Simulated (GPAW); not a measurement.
# Dielectric function and optical constants of MoSe2

Wanted: where MoSe2 starts to absorb, how strongly, and its refractive index. The cell comes from an older database entry, whose edges can differ from later determinations, mostly by under a per cent.

Method: DFT, PBE, plane-wave PAW (GPAW data sets), scalar-relativistic, RPA, optical limit, in GPAW 26.7.0.

The database entry behind the starting cell has ideal inner coordinates that were not refined, so it need not match the best structure at ambient conditions.

## Step 1: Starting point

It takes space group P6_3/mmc (No. 194, hexagonal). The conventional cell has a = 3.288 Å, b = 3.288 Å, c = 12.900 Å, α = 90.00°, β = 90.00°, γ = 120.00°. Nearest to Mo lie 6 Se at 2.49 Å. Se has 3 Mo at 2.49 Å nearest. Farther neighbours and most contacts between anions are not listed.

As a file:

```xyz
6
Lattice="3.2880 0.0000 0.0000 -1.6440 2.8475 0.0000 0.0000 0.0000 12.9000" Properties=species:S:1:pos:R:3 pbc="T T T"
Mo    1.6440    0.9492    9.6750
Mo    0.0000    1.8983    3.2250
Se    1.6440    0.9492    4.8375
Se    0.0000    1.8983   11.2875
Se    1.6440    0.9492    1.6125
Se    0.0000    1.8983    8.0625
```

## Step 2: Dielectric function, RPA

Local fields let the induced charge screen the field inside the cell, which as a rule lowers ε, most along directions where the density is uneven.

The input, df.py:

```python
from gpaw.response.df import DielectricFunction

df = DielectricFunction('full.gpw', frequencies={'type': 'nonlinear', 'domega0': 0.03, 'omega2': 8},
                        ecut=70,
                        eta=0.12,
                        nbands=90,
                        txt='df.txt')
for direction in ['x', 'z']:
    df.get_dielectric_function(xc='RPA', direction=direction, filename=f'df_{direction}.csv')
```

Launch:

```
$ OMP_NUM_THREADS=1 python df.py
```

Numbers of over 12 decimals in the logs are rounded to 6 here.

Output:

```text
Using integrator: PointIntegrator
NonLinearFrequencyDescriptor(from 0.000 to 92.916 eV, 534 points)
Nonperiodic BCs:  [False False False]
Using integrator: PointIntegrator
NonLinearFrequencyDescriptor(from 0.000 to 92.916 eV, 534 points)
Nonperiodic BCs:  [False False False]

Calculating chi0 body with:
    Ground state adapter containing:
    Number of spins: 1
    Number of kpoints: 432
    Number of irreducible kpoints: 50
    Number of completely occupied states: 26
    Number of partially occupied states: 26

    Linear response parametrization:
    q_c: [0.0, 0.0, 0.0]
    Number of frequency points: 534
    Planewave cutoff: 70.0
    Number of bands: 90
    Number of planewaves: 149
    Broadening (eta): 0.12

Integrating chi0 body.

Symmetries of q_c:
    Direct symmetries (Uq -> q): 12
    Indirect symmetries (TUq -> q): 0
In total 12 allowed symmetries.

50 groups of equivalent kpoints. 88.425926% reduction.

Integral kind: spectral function

Calculating chi0 optical extensions with:
    Ground state adapter containing:
    Number of spins: 1
    Number of kpoints: 432
    Number of irreducible kpoints: 50
    Number of completely occupied states: 26
    Number of partially occupied states: 26

    Linear response parametrization:
    Number of frequency points: 534
    Planewave cutoff: 70.0
    Number of bands: 90
    Number of planewaves: 149
    Broadening (eta): 0.12
Integrating chi0 head and wings.

Symmetries of q_c:
    Direct symmetries (Uq -> q): 12
    Indirect symmetries (TUq -> q): 0
In total 12 allowed symmetries.

50 groups of equivalent kpoints. 88.425926% reduction.

Integral kind: spectral function wings
```

Wall time 2.7 min (1 thread of Arm Neoverse N1, shared host); peak memory 0.82 GiB.

Read-outs, printed or worked out from the files:

```
electronic dielectric constant ε∞, mean over x, y and z (by symmetry where fewer were run) : 12.08
main peak of Im epsilon, first axis                                                        : 2.800 eV
```

Some rows of df_x.csv (energy; Re and Im without local fields; Re and Im with them):

```text
0.000000, 15.750783, -0.000000, 14.820691, -0.000000
0.429336, 16.079973, 0.194168, 15.113200, 0.172013
0.878195, 17.339599, 0.547253, 16.220951, 0.476182
1.347938, 20.498125, 3.055762, 18.962410, 2.531826
1.840057, 21.622698, 9.166187, 20.669585, 7.317464
2.356191, 21.911284, 18.052414, 22.775728, 15.124777
2.898142, 6.710439, 21.683396, 8.929280, 22.010218
3.467895, 4.660964, 14.240804, 3.522550, 15.514518
4.067647, 3.208210, 13.519793, 1.158739, 12.928523
4.699832, -1.464639, 11.572332, -1.928122, 10.542226
5.367152, -2.347573, 9.803506, -2.239564, 8.731850
6.072622, -2.809598, 7.540872, -1.678048, 7.267816
6.819608, -2.671972, 4.511901, -2.688063, 4.566164
7.611886, -1.431716, 2.695375, -1.637534, 2.798099
8.453705, 1.156559, 2.603770, 0.623188, 2.469281
9.349861, 1.561579, 4.339733, 1.061012, 3.700220
10.305790, -0.422676, 4.318305, -0.453762, 3.738297
11.327680, -1.565298, 3.143008, -1.369515, 2.748070
12.422601, -1.013627, 2.223097, -0.886848, 1.864102
13.598673, -1.012883, 1.834729, -0.832741, 1.497917
```

The Im ε has structure finer than the step of the table below, so its rows give means over 0.5 eV, whole bins alone (the curve runs from 0 to 14.0 eV). Peaks (eV: height): E ∥ x 2.82: 22.8; E ∥ z 2.47: 7.00, 7.38: 5.66, 9.48: 7.55.

Values under the direct gap are tails of Lorentzian lines. The Im ε by photon energy; means over each step:

```tsv
photon energy (eV)	E ∥ x	E ∥ z
0.5	0.213	0.0444
1.0	0.731	0.112
1.5	3.33	0.288
2.0	8.01	1.82
2.5	17.9	5.65
3.0	20.8	4.36
3.5	16.0	3.51
4.0	14.2	3.26
4.5	12.2	2.54
5.0	9.69	2.72
5.5	7.84	2.67
6.0	7.11	3.08
6.5	5.61	3.16
7.0	3.94	4.11
7.5	3.19	5.27
8.0	2.26	3.91
8.5	2.54	4.54
9.0	3.07	6.59
9.5	4.00	7.09
10.0	4.28	5.91
10.5	3.97	5.61
11.0	3.86	5.28
11.5	2.85	4.55
12.0	2.46	3.52
12.5	2.07	2.81
13.0	2.18	2.12
13.5	1.59	1.71
```

The Re ε by photon energy:

```tsv
photon energy (eV)	E ∥ x	E ∥ z
0.0	14.8	6.61
0.5	15.2	6.70
1.0	16.8	7.00
1.5	18.8	7.70
2.0	20.2	9.73
2.5	19.6	6.57
3.0	7.12	4.62
3.5	3.52	4.80
4.0	0.470	3.91
4.5	-1.30	4.19
5.0	-1.81	4.51
5.5	-2.56	4.55
6.0	-1.51	4.63
6.5	-3.18	4.92
7.0	-2.24	5.39
7.5	-1.88	3.56
8.0	-0.473	3.38
8.5	0.659	4.90
9.0	0.942	4.01
9.5	1.02	1.84
10.0	0.247	0.468
10.5	-0.174	0.248
11.0	-1.36	-0.571
11.5	-1.09	-1.39
12.0	-1.30	-1.34
12.5	-0.708	-1.43
13.0	-1.14	-1.22
13.5	-0.967	-0.403
```

Refractive index n and extinction k against photon energy:

```tsv
photon energy (eV)	n, E ∥ x	k, E ∥ x	n, E ∥ z	k, E ∥ z
0.0	3.85	0	2.57	0
0.5	3.90	0.0264	2.59	0.00842
1.0	4.09	0.0780	2.65	0.0205
1.5	4.36	0.399	2.78	0.0480
2.0	4.56	0.794	3.13	0.214
2.5	4.82	1.91	2.84	1.21
3.0	3.80	2.70	2.36	0.976
3.5	3.11	2.49	2.32	0.775
4.0	2.62	2.53	2.11	0.741
4.5	2.41	2.66	2.12	0.550
5.0	2.04	2.44	2.20	0.594
5.5	1.66	2.31	2.21	0.566
6.0	1.69	2.09	2.26	0.695
6.5	1.25	2.18	2.33	0.704
7.0	1.02	1.81	2.46	0.822
7.5	0.945	1.67	2.25	1.22
8.0	0.935	1.16	2.05	0.920
8.5	1.29	1.01	2.39	0.894
9.0	1.43	1.05	2.43	1.38
9.5	1.60	1.24	2.19	1.72
10.0	1.54	1.46	1.80	1.66
10.5	1.37	1.43	1.71	1.64
11.0	1.21	1.68	1.52	1.69
11.5	1.01	1.46	1.29	1.75
12.0	0.865	1.43	1.09	1.59
12.5	0.826	1.18	0.910	1.50
13.0	0.820	1.34	0.782	1.35
13.5	0.651	1.18	0.806	1.03
```

Values under the direct gap are tails of Lorentzian lines. The Im ε, E ∥ x by photon energy; read off at these points:

```tsv
photon energy (eV)	without local fields	with local fields
0.00	0	0
0.50	0.233	0.206
1.00	0.741	0.639
1.50	4.19	3.48
2.00	8.63	7.25
2.50	20.0	18.4
2.74	23.5	22.5
2.82	23.1	22.8
3.00	19.4	20.5
3.50	14.3	15.5
4.00	13.4	13.2
4.50	14.0	12.8
5.00	11.2	9.95
5.50	8.73	7.67
6.00	7.60	7.06
6.50	5.15	5.45
7.00	3.66	3.67
7.50	3.02	3.15
8.00	2.13	2.17
8.50	2.76	2.60
9.00	3.38	3.01
9.50	4.70	3.99
10.00	5.48	4.48
10.50	4.76	3.92
11.00	4.64	4.04
11.50	3.44	2.95
12.00	2.82	2.48
12.50	2.37	1.95
13.00	2.50	2.21
13.50	1.82	1.53
```

The reflectivity at normal incidence has structure finer than the step of the table below, so its rows give means over 0.5 eV, whole bins alone (the curve runs from 0 to 14.0 eV). Peaks (eV: height): E ∥ x 2.82: 51.0, 6.49: 49.0, 11.18: 41.3, 12.26: 39.0, 13.25: 38.7; E ∥ z 2.43: 31.0, 7.32: 25.9, 9.62: 34.2, 12.34: 39.2.

Reflectivity at normal incidence against photon energy; means over each step:

```tsv
photon energy (eV)	E ∥ x (%)	E ∥ z (%)
0.5	35.1	19.6
1.0	37.0	20.4
1.5	40.1	22.2
2.0	43.2	26.8
2.5	48.6	28.1
3.0	50.1	22.2
3.5	46.9	19.7
4.0	46.8	18.0
4.5	47.7	16.0
5.0	45.9	17.1
5.5	45.0	17.2
6.0	43.0	18.5
6.5	47.5	19.1
7.0	43.5	22.3
7.5	40.8	24.7
8.0	28.4	19.8
8.5	18.2	22.7
9.0	18.7	28.7
9.5	23.5	32.5
10.0	28.8	31.7
10.5	29.7	31.8
11.0	37.2	34.3
11.5	36.3	37.9
12.0	37.4	37.4
12.5	32.1	38.2
13.0	35.7	36.4
13.5	35.9	25.5
```

From ε follow the optical constants at some laser and lamp lines:

```tsv
wavelength (nm)	n x	k x	R (%) x	1/α x	n z	k z	R (%) z	1/α z
800	4.37	0.395	39.7	161 nm	2.80	0.053	22.4	1.2 µm
633	4.52	0.814	41.9	62 nm	3.08	0.176	26.1	286 nm
450	4.49	2.520	50.8	14 nm	2.51	0.910	23.7	39 nm
365	3.10	2.552	46.8	11 nm	2.31	0.723	19.5	40 nm
308	2.62	2.477	45.5	9.9 nm	2.11	0.728	17.3	34 nm
248	2.04	2.442	46.3	8.1 nm	2.20	0.594	17.0	33 nm
193	1.34	2.230	48.7	6.9 nm	2.32	0.666	19.1	23 nm
```

Below the direct gap, k and the depth come from the tails of the Lorentzian lines, not from transitions.

Rows near the edge hang on the gap, which this functional as a rule makes too small, and phonon-assisted absorption is left out.

## Step 3: Summary of results

```json
{
 "electronic dielectric constant ε∞, mean over x, y and z (by symmetry where fewer were run) (RPA)": "12.1",
 "main peak of Im epsilon, first axis": "2.80 eV"
}
```

At this level (PBE, RPA) MoSe2 has a mean ε∞ = 12.1 and n = 3.99 at 1550 nm (E ∥ x), and Im ε peaks at 2.8 eV (E ∥ x). Local fields change the static value along x from 15.75 to 14.82 (-6 %). Distinct maxima of Im ε, read by a parabola through the highest points, lie at 2.80 eV (23) and 10.06 eV (4.6) for E ∥ x. The static values by axis are 14.82 (x), 6.61 (z). Excitons and phonon-assisted transitions are missing; PBE gaps are as a rule too small, which pulls the onset down and ε∞ up. The sum runs over mesh points, so small or evenly spaced maxima can still be ripples of the mesh. In this version of GPAW the matrix elements of the optical limit are incomplete, which can lower ε − 1 by up to a tenth where first-row anions or d states rule, and shift it by more in d metals.

[Machine, clock and banner lines and Python warnings are left out of the logs.]

[Logs are printed without paths, hosts, clocks, repeated set-up lines and the standing remarks that a program may print on its own settings, such as how far it seeks lower states.]

[Hosts, paths, dates, database ids (printed as entryN), source tags and the programs' standing remarks are cut or masked in the printed files.]
